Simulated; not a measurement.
# Tb: valence-band photoemission, part 4 of 4

Wanted: projected DOS of Tb, weighted into photoemission and X-ray emission spectra, at several levels of theory.

DFT, PBEsol, plane-wave PAW, default files, scalar-relativistic (the session's first sound run).

So far. Step 2 (The base run): At the Fermi level the DOS is 14.30 states/eV a cell, and on the broadened curves Tb 4f holds 79 % of the total there. Step 3 (With spin–orbit coupling): Of the bands kept, 3 cross the Fermi level on this path (spinor bands, one electron each).

In doubt: a part-filled 4f shell, where there is one, can sit in one of many states, so energies may not be the lowest and differences between runs may mislead; derivatives with an open 4f shell can jump between states, which bears on forces and vibrations.

## 7. With LDA

This step: DFT, LDA, plane-wave PAW, default files, scalar-relativistic.

The run is repeated with LDA on the same cell, to see how much the levels hang on the functional.

The input, input.yaml:

```yaml
crystal:
  lattice:
    - [3.601, 0.0, 0.0]
    - [-1.8005, 3.118557479, 0.0]
    - [0.0, 0.0, 5.6936]
  atoms:
    - { symbol: Tb, position: [0.6666666667, 0.3333333333, 0.75], spin: 6.0 }
    - { symbol: Tb, position: [0.3333333333, 0.6666666667, 0.25], spin: 6.0 }
magnetization:
  spin_polarized: true
kpoints:
  mp_grid: { grid: [12, 12, 8] }
  band_path:
    path:
      - [[0.0, 0.0, 0.0], [0.5, 0.0, 0.0], [0.333333, 0.333333, 0.0], [0.0, 0.0, 0.0], [0.0, 0.0, 0.5], [0.5, 0.0, 0.5], [0.333333, 0.333333, 0.5], [0.0, 0.0, 0.5]]
      - [[0.5, 0.0, 0.5], [0.5, 0.0, 0.0]]
      - [[0.333333, 0.333333, 0.5], [0.333333, 0.333333, 0.0]]
    npoints: 10
scf:
  occupations: { method: fermi_dirac, width: 0.05 }
  n_extra_bands: 8
hamiltonian:
  xc: lda
  pseudopotentials: { kind: paw }
output:
  forces: true
  stress: true
  dos:
    projected: true
    de: 0.05
    e_range: [-30, 12]
    nscf_kmesh: { grid: [24, 24, 12] }
  fatbands: true
```

Started as:

```bash
$ dft run input.yaml --threads 2 --pin off --max-ram 4096MiB --backend cpu --events-out ev --progress --plain --runs-dir out
```

Numbers of over 12 decimals in the logs are rounded to 6 here.

Output:

```text
[...]
Crystal: 2 atoms, lattice volume = 63.939 Å³
Basis set: ecut = 420 eV, 1231 PW (Γ)
Bands: 27, of which v1, the nominal top of the filled ones, is band 19 counted from 1 (18 counted from 0)
Symmetry: 24 space group operations
[...]
k-points: 95 of 1152
[...]
SCF iter   1: F=—  HF=-19469.294087 eV  |F-HF|=—  |Δ(HF+E_count)|=         —  Δρ=2.88e-2 (↑4.58e-3 ↓2.88e-2)  dr2=4.94e-1  dr2_m=1.24e-1  M=11.439 μB ∫|m|=11.439 μB  β_m=0.30  ethr=3.10e-3  ⟨swp⟩=5.3  Hψ=19037  notcnv=0
[...]
SCF iter  16: F=-19467.239674 eV  HF=-19467.239674 eV  |F-HF|=1.39e-8  |Δ(HF+E_count)|=   1.70e-8  Δρ=5.29e-6 (↑1.88e-7 ↓5.29e-6)  dr2=1.35e-8  dr2_m=4.18e-9  M=11.923 μB ∫|m|=11.923 μB  ethr=3.37e-12  ⟨swp⟩=1.8  Hψ=19421  notcnv=0
SCF 1 converged in 16 iterations: F = -19467.239674 eV  dr2 = 1.35e-8
[...]
SCF converged after 16 iterations
Magnetization: 11.9233 μB (24.9617 up, 13.0383 down)
Absolute magnetization: 11.9233 μB (∫|ρ↑−ρ↓|, with the PAW one-centre terms)
[...]
Per-site moments (μB) at R_I (Å): [(5.898134, 1.454124), (5.898134, 1.454124)]
Free energy (F): -19467.239674 eV
[...]
Internal energy: -19467.086431 eV  (E = F + TS)
E sigma→0 (E₀):  -19467.163052 eV
Entropy (-TS):   -0.153243 eV (-76.621 meV/atom)
Fermi energy:    12.058749 eV
[...]
--- Stress (GPa, compression-positive) ---
       -5.007501       0.000000      -0.000000
        0.000000      -5.007501      -0.000000
        0.000000      -0.000000      -4.789143
  P = ⅓ Tr σ = -4.9347 GPa (-49.347 kbar)
--- Band table (eV; the first three rows and the last of 190) ---
  k-point 0 ↑: bands = [... 15 lower, 8.0083, 8.0083, 8.0335, 8.0335, 8.0391, 8.0512, 8.1320, 8.2342, ... 4 higher]
  k-point 1 ↑: bands = [... 15 lower, 8.0141, 8.0141, 8.0384, 8.0431, 8.0431, 8.0497, 8.1363, 8.2300, ... 4 higher]
  k-point 2 ↑: bands = [... 15 lower, 8.0278, 8.0278, 8.0375, 8.0459, 8.0551, 8.0551, 8.1480, 8.2183, ... 4 higher]
  k-point 94 ↓: bands = [... 15 lower, 12.2007, 12.2340, 12.2340, 12.2394, 12.2394, 12.3062, 12.3062, 12.6080, ... 4 higher]
```

Wall time 73 s (2 threads of Arm Neoverse V2, shared host); peak memory 0.83 GiB.

Numbers from this step:

| Quantity | Value |
| --- | --- |
| free energy | -19467.2397 eV |
| energy at zero smearing | -19467.1631 eV |
| smearing term TS | 0.1532 eV |
| Fermi energy | 12.06 eV |
| magnetization | 11.92 μB |
| absolute magnetization | 11.92 μB |
| site moments | 5.898, 5.898 μB |
| pressure | -4.935 GPa |
| share of occupied states in no projected shell | 0.0019 of the occupied states in the window |
| DOS at the Fermi level | 16.22 states/eV/cell |

Electronic bands along the path, in eV, zero at the Fermi level; # counts the bands kept:

```csv
point,up #15,up #16,up #17,up #18,down #3,down #4,down #5,down #6
Γ,-3.82,-2.16,1.44,1.70,-0.11,-0.08,-0.03,0.06
halfway,-3.58,-1.11,0.00,0.36,-0.13,-0.13,-0.08,0.03
M,-1.84,-1.45,-1.00,0.24,-0.63,-0.05,0.08,0.09
halfway,-1.39,-0.97,-0.95,-0.04,-0.54,-0.04,0.06,0.09
K,-0.93,-0.64,-0.64,-0.31,-0.11,0.01,0.01,0.12
halfway,-3.16,-0.72,-0.20,-0.01,-0.19,-0.19,-0.09,0.05
Γ,-3.82,-2.16,1.44,1.70,-0.11,-0.08,-0.03,0.06
halfway,-3.84,-2.40,0.96,1.53,-0.14,-0.12,-0.05,0.05
A,-3.37,-3.37,0.94,0.94,-0.17,-0.17,0.01,0.01
halfway,-2.34,-2.34,0.23,0.23,-0.22,-0.22,0.01,0.01
L,-1.91,-1.91,-0.03,-0.03,-0.13,-0.13,0.07,0.07
halfway,-1.45,-1.45,0.19,0.19,-0.12,-0.12,0.04,0.04
H,-0.58,-0.58,-0.33,-0.33,-0.24,-0.24,0.02,0.02
halfway,-2.04,-2.04,0.18,0.18,-0.23,-0.23,0.00,0.00
A,-3.37,-3.37,0.94,0.94,-0.17,-0.17,0.01,0.01
jump to L,-1.91,-1.91,-0.03,-0.03,-0.13,-0.13,0.07,0.07
halfway,-2.10,-1.45,-0.29,-0.26,-0.11,-0.09,-0.07,0.08
M,-1.84,-1.45,-1.00,0.24,-0.63,-0.05,0.08,0.09
jump to H,-0.58,-0.58,-0.33,-0.33,-0.24,-0.24,0.02,0.02
halfway,-0.70,-0.61,-0.61,-0.27,-0.31,-0.02,0.03,0.03
K,-0.93,-0.64,-0.64,-0.31,-0.11,0.01,0.01,0.12
```

Of the projections kept (Tb s, Tb d, Tb f, not projected), the largest for each band there; the rest of the weight can lie on other orbitals:

```csv
point,up #15,up #16,up #17,up #18,down #3,down #4,down #5,down #6
Γ,Tb f 1.00,Tb d 0.84,not projected 1.00,Tb d 1.00,Tb f 0.99,Tb f 1.00,Tb f 0.99,Tb f 0.98
M,Tb d 0.77,Tb d 0.96,Tb d 0.98,Tb d 0.62,Tb d 0.86,Tb f 0.97,Tb f 0.91,Tb f 0.97
K,Tb d 0.99,Tb d 0.87,Tb d 0.87,Tb d 0.95,Tb d 0.77,Tb f 0.96,Tb f 0.96,Tb f 0.53
Γ,Tb f 1.00,Tb d 0.84,not projected 1.00,Tb d 1.00,Tb f 0.99,Tb f 1.00,Tb f 0.99,Tb f 0.98
A,Tb s 0.74,Tb s 0.74,Tb d 0.70,Tb d 0.70,Tb f 0.96,Tb f 0.96,Tb f 0.98,Tb f 0.98
L,Tb d 0.87,Tb d 0.87,Tb d 0.97,Tb d 0.97,Tb f 0.81,Tb f 0.81,Tb f 0.96,Tb f 0.96
```

The two runs compared:

```csv
quantity,this run,base run,difference
DOS at the Fermi level (states/eV/cell),16.220,14.300,1.92
```

Of the bands kept, 5 cross the Fermi level on this path, both spins counted.

## 8. Other settings

This step: DFT, PBEsol, plane-wave PAW, default files, scalar-relativistic; changed: kpoints.mp_grid.grid = [6, 6, 4], hamiltonian.dispersion = "d3bj", basis.ecutrho_ratio = 9.

Other settings are tried.

input.yaml, the sections that differ from step 7:

```yaml
kpoints:
  mp_grid: { grid: [6, 6, 4] }
hamiltonian:
  xc: pbesol
  pseudopotentials: { kind: paw }
  dispersion: d3bj
output:
  forces: true
  stress: true
  dos:
    projected: true
    de: 0.05
    e_range: [-30, 12]
    nscf_kmesh: { grid: [24, 24, 12] }
basis:
  ecutrho_ratio: 9
# crystal, magnetization, scf: as in step 7
```

Output:

```text
[...]
Crystal: 2 atoms, lattice volume = 63.939 Å³
Basis set: ecut = 420 eV, 1231 PW (Γ), exchange–correlation on 80×80×120 points (8 copies of the dense FFT grid, shifted against one another)
Bands: 27, of which v1, the nominal top of the filled ones, is band 19 counted from 1 (18 counted from 0)
Symmetry: 24 space group operations
[...]
k-points: 21 of 144
[...]
SCF iter   1: F=—  HF=-19677.599669 eV  |F-HF|=—  |Δ(HF+E_count)|=         —  Δρ=3.28e-2 (↑5.33e-3 ↓3.28e-2)  dr2=6.76e-1  dr2_m=1.51e-1  M=11.461 μB ∫|m|=11.461 μB  β_m=0.30  ethr=3.10e-3  ⟨swp⟩=5.2  Hψ=4237  notcnv=0
[...]
SCF iter  15: F=-19675.067630 eV  HF=-19675.067630 eV  |F-HF|=1.04e-8  |Δ(HF+E_count)|=   2.24e-8  Δρ=4.43e-6 (↑1.12e-6 ↓4.43e-6)  dr2=1.03e-8  dr2_m=3.05e-9  M=11.766 μB ∫|m|=11.769 μB  ethr=3.38e-11  ⟨swp⟩=3.0  Hψ=4398  notcnv=0
SCF 1 converged in 15 iterations: F = -19675.067630 eV  dr2 = 1.03e-8
[...]
the search or the solves at the SCF's close seem to have found levels that the self-consistency loop had missed (the run counts 1). By its estimate they hold under 1e-12 electrons; where the run keeps them, the occupations were computed again with them
[...]
SCF converged after 15 iterations
Magnetization: 11.7656 μB (24.8828 up, 13.1172 down)
Absolute magnetization: 11.7690 μB (∫|ρ↑−ρ↓|, with the PAW one-centre terms)
[...]
Per-site moments (μB) at R_I (Å): [(5.856258, 1.454124), (5.856258, 1.454124)]
Free energy (F): -19675.067630 eV
[...]
Internal energy: -19674.951695 eV  (E = F + TS)
E sigma→0 (E₀):  -19675.009662 eV
Entropy (-TS):   -0.115934 eV (-57.967 meV/atom)
Fermi energy:    12.248783 eV
[...]
--- Stress (GPa, compression-positive) ---
       -4.918360      -0.000000      -0.000000
       -0.000000      -4.918360      -0.000000
       -0.000000      -0.000000      -4.491336
  P = ⅓ Tr σ = -4.7760 GPa (-47.760 kbar)
--- Band table (eV; the first three rows and the last of 42) ---
  k-point 0 ↑: bands = [... 15 lower, 8.0844, 8.0901, 8.0940, 8.0940, 8.2757, 8.2883, 8.4439, 8.5479, ... 4 higher]
  k-point 1 ↑: bands = [... 15 lower, 8.0853, 8.0893, 8.1171, 8.1171, 8.2764, 8.2847, 8.4578, 8.5294, ... 4 higher]
  k-point 2 ↑: bands = [... 15 lower, 8.1146, 8.1146, 8.1146, 8.2783, 8.2783, 8.4895, 8.4895, 8.8602, ... 4 higher]
  k-point 20 ↓: bands = [... 15 lower, 12.3743, 12.5737, 12.5737, 12.6044, 12.6044, 12.6970, 12.6970, 12.8381, ... 4 higher]
```

The job ended after 31 s (2 threads; peak memory 0.85 GiB).

Residual by cycle:

cycle, log10 residual and a bar from the least value:
```
        1       -0.2 ##############################
        2       -0.5 #############################
        4       -2.0 #######################
        5       -2.9 ####################
        6       -2.1 #######################
        7       -3.3 ##################
        9       -3.9 ################
       10       -3.3 ##################
       11       -5.9 ########
       12       -5.9 ########
       14       -7.9 
       15       -8.0
```

The run finished with changed settings (kpoints.mp_grid.grid = [6, 6, 4], hamiltonian.dispersion = "d3bj" and basis.ecutrho_ratio = 9); it serves as a test.

The two runs compared:

```csv
quantity,this run,sound run,difference
smearing term TS (eV),0.11593,0.11922,-0.00329
Fermi energy (eV),12.249,12.221,0.0274
gap by band count (eV),-1.7264,-1.7377,0.0113
magnetization (μB),11.766,11.991,-0.225
absolute magnetization (μB),11.769,11.991,-0.222
pressure (GPa),-4.7760,-2.6454,-2.13
share of occupied states in no projected shell (of the occupied states in the window),0.002,0.0021,-1.0e-4
DOS at the Fermi level (states/eV/cell),13.645,14.300,-0.655
```

The two runs differ clearly in the pressure: -4.78 GPa against -2.65 GPa.

## 9. Other settings

This step: DFT, PBEsol, plane-wave PAW, default files, scalar-relativistic; changed: hamiltonian.pseudopotentials = {"kind": "nc", "accuracy": "standard"}, basis.xc_grid = 2.

Other settings are tried.

Edit input.yaml of step 8 so:

```diff
@@ -11,3 +11,3 @@
 kpoints:
-  mp_grid: { grid: [6, 6, 4] }
+  mp_grid: { grid: [12, 12, 8] }
 scf:
@@ -17,4 +17,3 @@
   xc: pbesol
-  pseudopotentials: { kind: paw }
-  dispersion: d3bj
+  pseudopotentials: { kind: nc, accuracy: standard }
 output:
@@ -28,2 +27,2 @@
 basis:
-  ecutrho_ratio: 9
+  xc_grid: 2
```

Output:

```text
Error: no pseudopotential record for Tb at <dir> Nothing was run.
  By this build's list the table `kind: nc`, `accuracy: standard` of `hamiltonian.pseudopotentials` has no Tb in this build's library.
Fix: name a record of your own for Tb alone.
  For PBEsol this build's library has no other record for Tb that a `kind: nc` deck can take. What follows is what a deck of another `kind` or functional would find; either is another calculation.
  For LDA (`xc_functional: lda` under `hamiltonian.pseudopotentials`) it has Tb under
    kind: paw      source: jth
  For PBE (`xc_functional: pbe` under `hamiltonian.pseudopotentials`) it has Tb under
    kind: nc       accuracy: lanthanide_3plus (`lanthanide_3plus` for 3+ ions alone)
    kind: paw      source: dft or jth, or accuracy: standard or stringent (the limits of `source: dft`: that key's Limitations)
  To change Tb alone, name a record of the deck's `kind` under `hamiltonian.pseudopotentials.paw`, as `Tb: <path>` (`python -m dft.pseudopotential add <file.upf> <file.paw>` makes one from a UPF file).
  `python` is the interpreter of the environment that holds the engine's wheel, or a checkout's `.venv/bin/python`.
```

Run time: 0.03 s. Hardware: 2 threads; peak memory 0.064 GiB.

The input was rejected at the start.

The program's message: “Error: no pseudopotential record for Tb at <dir> Nothing was run.”

## 10. Summary of results

* least gap on the mesh and the path: under 0.05 eV or none
* strongest listed peak within 13 eV of the zero, at 1486.7 eV: 4.2 eV binding, mostly Tb 4f
* strongest listed peak within 13 eV of the zero, at 21.2 eV: 0.2 eV binding, mostly Tb 5d
* Tb 4f centre of the filled part: -3.52 eV (8.2 states an atom)
* PBEsol (76 s on 2 threads): no clear gap, highest Al Kα peak within 13 eV at 4.2 eV (Tb 4f)
* spin–orbit (6.2 min on 2 threads): no clear gap, highest Al Kα peak within 13 eV at 4.2 eV (Tb 4f)
* antiparallel start, ending at a net 0.0 μB (2.1 min on 2 threads): no clear gap, highest Al Kα peak within 13 eV at 4.2 eV (Tb 4f)
* +U (2.3 min on 2 threads): no clear gap, highest Al Kα peak within 13 eV at 8.7 eV (Tb 4f)
* RPBE (81 s on 2 threads): no clear gap, highest Al Kα peak within 13 eV at 4.2 eV (Tb 4f)
* LDA (73 s on 2 threads): no clear gap, highest Al Kα peak within 13 eV at 4.0 eV (Tb 4f)

In words: Tb is without a gap at the base level, and its valence spectrum changes with photon energy as the shells' cross sections do. At 21.2 eV the valence spectrum has its highest listed peaks within 10.8 eV at 0.2 eV (Tb 5d) and 4.2 eV (Tb 4f). At 1486.7 eV the valence spectrum has its highest listed peaks within 13 eV at 0.1 eV (Tb 4f) and 4.2 eV (Tb 4f). The shell named is the one with most of the intensity, cross sections included, not always the one with most states there. At 21.2 eV the area is led by Tb 5d (70 %), at 8047.8 eV by Tb 5p (91 %), a shell that the model's window at 21.2 eV leaves out. Kohn–Sham levels aren't quasiparticle energies, so peak positions are approximate. Each run has its own recipe for the spectra (widths, photon energies, in some runs the light), so peak heights and places can differ between runs for that reason too. The state is magnetic, reached from one typed start. Band theory can't give the multiplets or the screened and unscreened peaks that open f shells show in photoemission, so the f part is a rough guide.

[Logs are printed without paths, hosts, clocks, repeated set-up lines and the standing remarks that a program may print on its own settings, such as how far it seeks lower states.]

[Hosts, paths, dates, database ids (printed as entryN), source tags and the programs' standing remarks are cut or masked in the printed files.]

[Maps of the electrostatic potential energy from the program leave out the sawtooth potential of an applied field or a dipole correction, so their vacuum need not be flat; work functions include it.]

[Peak lists hold at most the 14 tallest peaks of each spectrum; further lines can be left out.]
